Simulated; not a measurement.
# Where V_O (site 1) puts its levels in the gap of ZrO2 (P2_1/c)

Wanted: the transition levels of a vacancy in ZrO2 (P2_1/c), from a cell of 48 host atoms with 1 O taken out.

Main program and level: unnamed code; place-levels on r2SCAN runs: charge-transition levels and formation energies with image-charge correction and potential alignment at the atomic sites; PAW set soft_1.

**1. Starting point**

The cell holds 47 atoms: 16 Zr and 31 O. Its edges and angles: a = 9.552 Å, b = 8.562 Å, c = 9.552 Å, α = 110.9°, β = 113.6°, γ = 108.1°. It derives from ZrO2 (space group P2_1/c). Nearest the centre at fractional (0.382, 0.536, 0.397): Zr2 at 2.15 Å, Zr11 at 2.17 Å, Zr13 at 2.26 Å, Zr6 at 2.27 Å, O21 at 2.55 Å, O29 at 2.59 Å, O25 at 2.67 Å, O28 at 2.67 Å.

Known beforehand: the electronic dielectric constant, principal values (4.99, 5.46, 5.48), and the static one, principal values (17.55, 22.75, 24.92), computed on the host (DFPT, PBEsol, on the r2SCAN cell), and a cell off the functional's own equilibrium shifts the ionic part.

The cell's shortest repeat is 8.6 Å.

**2. The runs of each charge state**

Levels follow from differences of total energies between charge states, each relaxed by itself.

Each atom starts 0.05 Å or so off its site in a random direction. Forces are taken at one point at (¼, ¼, ¼). The cell holds 1 electron more than the neutral one, with a uniform background that keeps it neutral on the whole. The electron count is odd, so at least one spin is unpaired; this run locks the moment at 1 μB.

The sampling was tested on the host first: at the k-points planned (1x1x1 shifted 0.25 0.25 0.25) its energy lies -0.002 eV an atom from the dense-mesh value, under the bound of 0.02 eV set for this test; that bounds the host's error, not the defect's.

One state's input; the others differ in charge, spin, start and seed, and in occupations where the table says so.

File qm1_M1.relax/input.yaml:

```yaml
crystal:
  lattice:
    - [-6.0240142, 5.22701853, 5.25565336]
    - [4.28047292, -5.22701853, 5.2591817]
    - [6.0240142, 5.22701853, -5.25565336]
  atoms:
    - { symbol: Zr, position: [0.37406424, 0.25704826, 0.84087228] }
    - { symbol: Zr, position: [0.37406424, 0.75704826, 0.34087228] }
    - { symbol: Zr, position: [0.87406424, 0.25704826, 0.34087228] }
[... 3 atom lines left out ...]
    - { symbol: Zr, position: [0.91617598, 0.00704826, 0.63298402] }
[... 4 atom lines left out ...]
    - { symbol: Zr, position: [0.58382402, 0.99295174, 0.86701598] }
    - { symbol: Zr, position: [0.12593576, 0.24295174, 0.15912772] }
    - { symbol: Zr, position: [0.12593576, 0.74295174, 0.65912772] }
[... 5 atom lines left out ...]
    - { symbol: O, position: [0.50516793, 0.95661479, 0.61775793] }
    - { symbol: O, position: [0.33885686, 0.20661479, 0.20144686] }
    - { symbol: O, position: [0.33885686, 0.70661479, 0.70144686] }
    - { symbol: O, position: [0.83885686, 0.20661479, 0.70144686] }
[... 2 atom lines left out ...]
    - { symbol: O, position: [0.13973257, 0.78624497, 0.90388444] }
[... 2 atom lines left out ...]
    - { symbol: O, position: [0.11763947, 0.46375503, 0.1034876] }
    - { symbol: O, position: [0.11763947, 0.96375503, 0.6034876] }
[... 1 atom line left out ...]
    - { symbol: O, position: [0.61763947, 0.96375503, 0.1034876] }
[... 4 atom lines left out ...]
    - { symbol: O, position: [0.36026743, 0.21375503, 0.59611556] }
    - { symbol: O, position: [0.36026743, 0.71375503, 0.09611556] }
    - { symbol: O, position: [0.86026743, 0.21375503, 0.09611556] }
    - { symbol: O, position: [0.86026743, 0.71375503, 0.59611556] }
[... 1 atom line left out ...]
    - { symbol: O, position: [0.16114314, 0.79338521, 0.29855314] }
[... 1 atom line left out ...]
    - { symbol: O, position: [0.66114314, 0.79338521, 0.79855314] }
[... 3 atom lines left out ...]
    - { symbol: O, position: [0.99483207, 0.54338521, 0.38224207] }
  supercell: [1, 1, 1]
  defects: [{ vacancy: 33 }]
total_charge: -1
basis:
  ecutwfc: 500
  xc_grid: 2
hamiltonian:
  xc: r2scan
  pseudopotentials: { kind: paw, paw: { folder: soft_1 } }
kpoints:
  mp_grid: { grid: [1, 1, 1], shift: [0.25, 0.25, 0.25] }
magnetization:
  spin_polarized: true
  initial_magnetization: 1
  spin_locking: { lock_magnetization: hard }
scf:
  occupations: { method: fixed }
  max_iter: 60
output:
  forces: true
  charged_corrections:
    epsilon: [[5.41, 0.0, 0.17], [0.0, 5.46, 0.0], [0.17, 0.0, 5.06]]
    static_epsilon: [[24.57, 0.0, 1.56], [0.0, 22.75, 0.0], [1.56, 0.0, 17.9]]
relax:
  f_tol: 0.02
  max_steps: 80
  random_displacement: { amplitude: 0.05, seed: 3617 }
checkpoint:
  write: "../qm1_M1.relax.run"
  compress: false
  write_wavefunctions: true
  write_every: 100000
```

On the command line:

```console
dft run input.yaml --threads 4 --pin off --max-ram 7536MiB --backend cpu --events-out ev --progress --plain --runs-dir out
```

Defect states can disperse in a cell of this size, so the energy is taken again at a 2×2×2 shifted mesh, on the relaxed structure.

The run of this state that the levels use, under r2SCAN:

File qm1_M1.point/input.yaml:

```yaml
crystal:
  checkpoint: "../qm1_M1.relax.run"
  host: checkpoint
total_charge: -1
basis:
  ecutwfc: 500
  xc_grid: 2
hamiltonian:
  xc: r2scan
  pseudopotentials: { kind: paw, paw: { folder: soft_1 } }
kpoints:
  mp_grid: { grid: [2, 2, 2], shift: [0.5, 0.5, 0.5] }
magnetization:
  spin_polarized: true
  initial_magnetization: 1
  spin_locking: { lock_magnetization: hard }
scf:
  occupations: { method: fermi_dirac, width: 0.01 }
  max_iter: 60
output:
  forces: true
  eigenvalues: true
  charged_corrections:
    epsilon: [[5.41, 0.0, 0.17], [0.0, 5.46, 0.0], [0.17, 0.0, 5.06]]
    static_epsilon: [[24.57, 0.0, 1.56], [0.0, 22.75, 0.0], [1.56, 0.0, 17.9]]
    defect_position: [0.382361, 0.536245, 0.396512]
  eigenstates: { localisation: true }
  populations: true
  efg: {}
  band_densities: [{ bands: [v1, v1] }, { bands: [c1, c1] }]
  write_density: true
  write_potential: true
  volumetric_format: npy
checkpoint:
  read: "../qm1_M1.relax.run"
  write: "../qm1_M1.point.run"
  compress: false
  write_wavefunctions: false
  write_every: 100000
```

Relaxations under r2SCAN at one point at (¼, ¼, ¼); times on 4 threads of Arm Neoverse V1, shared host:

| charge | moment (μB) | occupations | outcome | steps | largest displacement against the far atoms (Å) | time |
| --- | --- | --- | --- | --- | --- | --- |
| −1 | 1 | fixed | converged | 8 | 0.10 | 4.6 min |
| 0 | 0 | fixed | converged | 6 | 0.07 | 75 s |
| +1 | 1 | fixed | converged | 6 | 0.15 | 2.7 min |
| +2 | 0 | fixed | converged | 5 | 0.34 | 69 s |

Single points under r2SCAN at a 2×2×2 shifted mesh; times on 4 threads of Arm Neoverse V1, shared host:

| charge | moment (μB) | occupations | outcome | time |
| --- | --- | --- | --- | --- |
| −1 | 1 | fermi-dirac | converged | 3 min |
| 0 | 0 | fermi-dirac | converged | 68 s |
| +1 | 1 | fermi-dirac | converged | 2.3 min |
| +2 | 0 | fermi-dirac | converged | 78 s |

Distances (Å) from the ideal centre to the nearest atoms after relaxation with r2SCAN:

| charge | moment (μB) | 1. | 2. | 3. | 4. | 5. | 6. |
| --- | --- | --- | --- | --- | --- | --- | --- |
| −1 | 1 | Zr 2.08 | Zr 2.09 | Zr 2.23 | Zr 2.26 | O 2.54 | O 2.60 |
| 0 | 0 | Zr 2.15 | Zr 2.16 | Zr 2.26 | Zr 2.29 | O 2.52 | O 2.54 |
| +1 | 1 | Zr 2.24 | Zr 2.26 | Zr 2.35 | Zr 2.36 | O 2.44 | O 2.46 |
| +2 | 0 | O 2.26 | O 2.31 | Zr 2.36 | Zr 2.38 | Zr 2.41 | Zr 2.44 |

**3. place-levels, r2SCAN**

A charged cell interacts with its images and the background, and its potential has another zero than the host's. place-levels removes the first by a point-charge model, screened by the static dielectric constant since the ions have relaxed around the charge, and the second by comparing potentials at atoms far from the defect.

The host is a run of the defect-free crystal in the same cutoffs, grids and k-points, so that basis and sampling errors cancel in part in the differences. Its band edges come from a run of the primitive cell that searches the zone for them. Chemical potentials are energies per atom of O (O2 molecule), run with the same functional and cutoff.

File levels.point.yaml:

```yaml
host:
  run: host.point.run
  levels_from: { run: edges.point.run }
states: [qm1_M1.point.run, q0.point.run, qp1_M1.point.run, qp2.point.run]
geometry_from:
  qm1_M1.point.run: qm1_M1.relax.run
  q0.point.run: q0.relax.run
  qp1_M1.point.run: qp1_M1.relax.run
  qp2.point.run: qp2.relax.run
  host.point.run: host.relax.run
chemical_potentials:
  O:
    energy: -565.989614
    dataset: <sha256 of the dataset>
epsilon:
  - [5.41, 0.0, 0.17]
  - [0.0, 5.46, 0.0]
  - [0.17, 0.0, 5.06]
static_epsilon:
  - [24.57, 0.0, 1.56]
  - [0.0, 22.75, 0.0]
  - [1.56, 0.0, 17.9]
vertical:
  - { from: qm1_M1.point.run, to: qm1_M1.point_neutral.run }
  - { from: qp1_M1.point.run, to: qp1_M1.point_neutral.run }
  - { from: qp2.point.run, to: qp2.point_neutral.run }
```

On the command line:

```console
dft place-levels levels.point.yaml -- --threads 4 --pin off --max-ram 7536MiB
```

Numbers of over 12 decimals in the logs are rounded to 6 here.

The program printed:

```text
[... repeated set-up lines and file paths are left out, and long positions are rounded to six places ...]
(+2/+1) 2.601 eV above the valence edge, 1.557 eV under the conduction edge
(+1/0) 2.940 eV above the valence edge, 1.219 eV under the conduction edge
(0/-1) 4.132 eV above the valence edge, 0.026 eV under the conduction edge
formation energy of charge +2: +0.944 eV with the Fermi level at the valence edge
formation energy of charge +1: +3.545 eV with the Fermi level at the valence edge
formation energy of charge 0: +6.485 eV with the Fermi level at the valence edge
formation energy of charge -1: +10.617 eV with the Fermi level at the valence edge
vertical -1 to 0: no energy, since no alignment is typed
  the change from vertical[0].from (qm1_M1.point.run) to vertical[0].to (qm1_M1.point_neutral.run): by its potential at epsilon [[5.41, 0, 0.17], [0, 5.46, 0], [0.17, 0, 5.06]] it stands at 0.433 0.525 0.316, with an rms radius of about 2.1 Å (1.1 1.2 1.3 Å [...]
vertical +1 to 0: no energy, since no alignment is typed
  the change from vertical[1].from (qp1_M1.point.run) to vertical[1].to (qp1_M1.point_neutral.run): by its potential at epsilon [[5.41, 0, 0.17], [0, 5.46, 0], [0.17, 0, 5.06]] it stands at 0.411 0.525 0.355, with an rms radius of about 1.6 Å (1.0 1.0 0.7 Å [...]
vertical +2 to 0: no energy, since no alignment is typed
  the change from vertical[2].from (qp2.point.run) to vertical[2].to (qp2.point_neutral.run): by its potential at epsilon [[5.41, 0, 0.17], [0, 5.46, 0], [0.17, 0, 5.06]] it stands at 0.440 0.551 0.375, with an rms radius of about 2.3 Å (1.4 1.4 1.2 Å across [...]
  edges by r2scan of host.levels_from (edges.point.run), its mesh sampled to repeats of 26.65 Å (the valence edge +0.035 eV and the conduction edge -0.044 eV from those of the host's own run), gap 4.159 eV; the host is sampled to repeats of 20.61 Å
  the defect's cells are sampled to repeats of 20.61 Å, like sampling
  charge +2: -84865.2500 eV with its correction of +0.014 eV, at epsilon [[24.57, 0, 1.56], [0, 22.75, 0], [1.56, 0, 17.9]], aligned at sites: -0.2253 eV, mean over 21 atomic sites at or beyond 4.28 Å from the defect at [0.3824, 0.5362, 0.3965], with [...]
  charge +1: -84852.6243 eV with its correction of -0.071 eV, at epsilon [[24.57, 0, 1.56], [0, 22.75, 0], [1.56, 0, 17.9]], aligned at sites: -0.1870 eV, mean over 21 atomic sites at or beyond 4.28 Å from the defect at [0.3824, 0.5362, 0.3965], with [...]
  charge 0: +0.000 eV for its dipole among its images, +0.000 omitted
  charge -1: -84825.5030 eV with its correction of +0.243 eV, at epsilon [[24.57, 0, 1.56], [0, 22.75, 0], [1.56, 0, 17.9]], aligned at sites: -0.1269 eV, mean over 21 atomic sites at or beyond 4.28 Å from the defect at [0.3824, 0.5362, 0.3965], with [...]
  of states[3] (qp2.point.run): it parts from the run at its places by a charge that spreads by about 1.4 Å along one vector (1.2 Å or more is wide), by its potential at epsilon [[5.41, 0, 0.17], [0, 5.46, 0], [0.17, 0, 5.06]], taken for that of held ions [...]
  of states[2] (qp1_M1.point.run): its displacements don't fall off away from the defect: farther atoms stand 0.023 Å off the host's places. [...]
  of states[1] (q0.point.run): its displacements don't fall off away from the defect: farther atoms stand 0.011 Å off the host's places. [...]
  of states[0] (qm1_M1.point.run): it parts from the run at its places by a charge that spreads by about 1.2 Å along one vector (1.2 Å or more is wide), by its potential at epsilon [[5.41, 0, 0.17], [0, 5.46, 0], [0.17, 0, 5.06]], taken for that of held ions [...]
  of vertical[0].from (qm1_M1.point.run): its displacements don't fall off away from the defect: farther atoms stand 0.013 Å off the host's places. [...]
  of vertical[0].to (qm1_M1.point_neutral.run): its displacements don't fall off away from the defect: farther atoms stand 0.013 Å off the host's places. [...]
  of vertical[1].from (qp1_M1.point.run): its displacements don't fall off away from the defect: farther atoms stand 0.023 Å off the host's places. [...]
  of vertical[1].to (qp1_M1.point_neutral.run): its displacements don't fall off away from the defect: farther atoms stand 0.023 Å off the host's places. [...]
  of vertical[2].from (qp2.point.run): its displacements don't fall off away from the defect: farther atoms stand 0.051 Å off the host's places. [...]
  vertical[2].to (qp2.point_neutral.run): levels filled in part (TS 0.002 eV): its energy is of no whole electron's
  of vertical[2].to (qp2.point_neutral.run): its displacements don't fall off away from the defect: farther atoms stand 0.051 Å off the host's places. [...]
```

Elapsed: 0.46 s, on 4 threads of Arm Neoverse V1, shared host.

Levels between the charges placed, in eV above the valence top:

|  | gap (eV) | (+2/+1) | (+1/0) | (0/−1) |
| --- | --- | --- | --- | --- |
| r2SCAN | 4.16 | 2.60 | 2.94 | 4.13 |

Corrections by state:

| charge | moment (μB) | image terms and alignment (eV) | band filling (eV) | ε used | over the lowest of its charge, as the program ranks them, band filling apart (eV) |
| --- | --- | --- | --- | --- | --- |
| +2 | 0.0 | 0.014 | - | principal values (17.55, 22.75, 24.92) | 0.000 |
| +1 | 1.0 | -0.071 | - | principal values (17.55, 22.75, 24.92) | 0.000 |
| 0 | 0.0 | 0.000 | - | - | 0.000 |
| −1 | 1.0 | 0.243 | - | principal values (17.55, 22.75, 24.92) | 0.000 |

The charged structures listed were also run neutral, and place-levels reads from each pair, by the potential or the spins, how wide the charge is by which they differ; that can be the carrier of either run.

| charge | rms radius (Å) | spread where it is widest against the cell (Å) | wide from (Å) | reading |
| --- | --- | --- | --- | --- |
| +2 | 2.3 | 1.36 | 1.17 | wide |
| +1 | 1.6 | 1.01 | 1.17 | narrow |
| −1 | 2.1 | 1.18 | 1.17 | wide |

The neutral runs of these pairs need not share the spin of the lowest neutral state, and very wide values only mean spread over the cell.

From the program's caveats on the states, each cut to its opening words:

- charge +2: it parts from the run at its places by a charge that spreads by about 1.4 Å along one vector (1.2 Å or more is wide), by its potential at epsilon [[5.41, 0, [...]
- charge +2: its alignment with the host at atomic sites is doubtful: the mean over the far sites moves by -0.0609 eV from their farther parts to their nearer, more than [...]
- charge +2: its displacements don't fall off away from the defect: farther atoms stand 0.051 Å off the host's places
- charge +1 (1 μB): its displacements don't fall off away from the defect: farther atoms stand 0.023 Å off the host's places
- charge +1 (1 μB), −1 (1 μB): flagged: stability check not made
- charge 0: its displacements don't fall off away from the defect: farther atoms stand 0.011 Å off the host's places
- charge −1 (1 μB): it parts from the run at its places by a charge that spreads by about 1.2 Å along one vector (1.2 Å or more is wide), by its potential at epsilon [[5.41, 0, [...]
- charge −1 (1 μB): its displacements don't fall off away from the defect: farther atoms stand 0.013 Å off the host's places

The host's formation energy from the elements is -3.743 eV per atom; it sets how far the chemical potentials can move.

Limit set by the element alone; other compounds of these elements are not counted. Chemical potentials from the elements' reference states: O 0.00 eV, Zr -11.23 eV. Formation energies (O-rich), with the Fermi level at the valence top and at the conduction bottom (gap 4.16 eV):

| charge | at valence top (eV) | at conduction bottom (eV) | correction included (eV) |
| --- | --- | --- | --- |
| +2 | 0.94 | 9.26 | 0.01 |
| +1 | 3.54 | 7.70 | -0.07 |
| 0 | 6.48 | 6.48 | 0.00 |
| −1 | 10.62 | 6.46 | 0.24 |

```csv
Fermi level (eV),lowest formation energy (eV)
0.00,0.94
0.38,1.70
0.76,2.45
1.13,3.21
1.51,3.97
1.89,4.72
2.27,5.48
2.65,6.19
3.03,6.48
3.40,6.48
3.78,6.48
4.16,6.46
```

Limit set by the element alone; other compounds of these elements are not counted. Chemical potentials from the elements' reference states: Zr 0.00 eV, O -5.61 eV. Formation energies (Zr-rich), with the Fermi level at the valence top and at the conduction bottom (gap 4.16 eV):

| charge | at valence top (eV) | at conduction bottom (eV) | correction included (eV) |
| --- | --- | --- | --- |
| +2 | -4.67 | 3.65 | 0.01 |
| +1 | -2.07 | 2.09 | -0.07 |
| 0 | 0.87 | 0.87 | 0.00 |
| −1 | 5.00 | 0.84 | 0.24 |

Fermi level (eV), lowest formation energy (eV) and a bar from the least value:
```
     0.00      -4.67 
     0.38      -3.91 ####
     0.76      -3.16 ########
     1.13      -2.40 ############
     1.51      -1.65 ################
     1.89      -0.89 ####################
     2.27      -0.13 #########################
     2.65       0.58 ############################
     3.03       0.87 ##############################
     3.40       0.87 ##############################
     3.78       0.87 ##############################
     4.16       0.84 ##############################
```

**4. The same at the relaxations' own k-points**

The relaxations' own energies give the levels at their sampling, for comparison.

File levels.relax_mesh.yaml:

```yaml
host:
  run: host.relax.run
  levels_from: { run: edges.relax.run }
states: [qm1_M1.relax.run, q0.relax.run, qp1_M1.relax.run, qp2.relax.run]
chemical_potentials:
  O:
    energy: -565.989614
    dataset: <sha256 of the dataset>
```

On the command line:

```console
dft place-levels levels.relax_mesh.yaml -- --threads 4 --pin off --max-ram 7536MiB
```

The program printed:

```text
(+2/+1) 2.617 eV above the valence edge, 1.542 eV under the conduction edge
(+1/0) 2.947 eV above the valence edge, 1.212 eV under the conduction edge
(0/-1) 4.141 eV above the valence edge, 0.018 eV under the conduction edge
formation energy of charge +2: +0.964 eV with the Fermi level at the valence edge
formation energy of charge +1: +3.580 eV with the Fermi level at the valence edge
formation energy of charge 0: +6.527 eV with the Fermi level at the valence edge
formation energy of charge -1: +10.668 eV with the Fermi level at the valence edge
  edges by r2scan of host.levels_from (edges.relax.run), its mesh sampled to repeats of 26.65 Å (the valence edge +0.299 eV and the conduction edge -0.252 eV from those of the host's own run), gap 4.159 eV; the host is sampled to repeats of 13.56 Å
[... the lines on each state left out ...]
```

Elapsed: 0.17 s, on 4 threads.

Levels between neighbouring charges, in eV above the valence top:

|  | gap (eV) | (+2/+1) | (+1/0) | (0/−1) |
| --- | --- | --- | --- | --- |
| one point at (¼, ¼, ¼) | 4.16 | 2.62 | 2.95 | 4.14 |
| a 2×2×2 shifted mesh | 4.16 | 2.60 | 2.94 | 4.13 |

Going from one point at (¼, ¼, ¼) to a 2×2×2 shifted mesh moves the levels that carry no band-filling term by up to 0.02 eV and formation energies against the elements by up to 0.05 eV.

**5. Summary of results**

```
gap of the host                                                          : 4.16 eV (r2SCAN)
level (plus 2/plus 1)                                                    : 2.60 eV above the valence top
level (plus 1/0)                                                         : 2.94 eV above the valence top
level (0/minus 1)                                                        : 4.13 eV above the valence top
lowest of the charges placed, just above the valence top (0.02 eV)       : +2
lowest of the charges placed, just below the conduction bottom (0.02 eV) : −1
lowest formation energy at mid-gap of the charges run, O-rich            : 5.10 eV
lowest formation energy at mid-gap of the charges run, Zr-rich           : -0.51 eV
```

What this shows: Of the charges placed (−1, 0, +1 and +2), the lowest changes at 2.60 eV (+2/+1), 2.94 eV (+1/0) and 4.13 eV (0/−1) above the valence top, in a gap of 4.16 eV. (0/−1) lies nearer to a band edge than the share of the finite-size correction in it (0.24 eV), and that correction holds for a localised charge alone. (0/−1) lies 0.03 eV from a band edge, less than the doubt on such levels. Charges above +2 and below −1 were not placed, so these runs say nothing of levels that involve them. States placed: +2 at 0 μB; +1 at 1 μB; 0 at 0 μB; −1 at 1 μB. Other spin states or structures, where not listed, weren't placed. Going from one point at (¼, ¼, ¼) to a 2×2×2 shifted mesh moves the levels that carry no band-filling term by up to 0.02 eV and formation energies against the elements by up to 0.05 eV. The program doubts the alignment of potentials for at least one state, a sign that the cell is small. Limits: the images are only 8.6 Å apart; r2SCAN makes the gap too small and tends to spread out bound carriers; where a gas molecule sets a chemical potential or the host's formation energy, its binding is uncorrected.

[Logs are printed without paths, hosts, clocks, repeated set-up lines and the standing remarks that a program may print on its own settings, such as how far it seeks lower states.]

[Hosts, paths, dates, database ids (printed as entryN), source tags and the programs' standing remarks are cut or masked in the printed files.]

[Where a table of states has a column of steps, it counts the stored structures, which are thinned; the runs took as many ionic steps or more.]

[A defect's name tells the site on which it was built; relaxed atoms can leave that site.]

[For some hosts the program warned that the k-mesh of the response run may be too coarse for force constants and the static dielectric constant; such warnings are not shown here.]
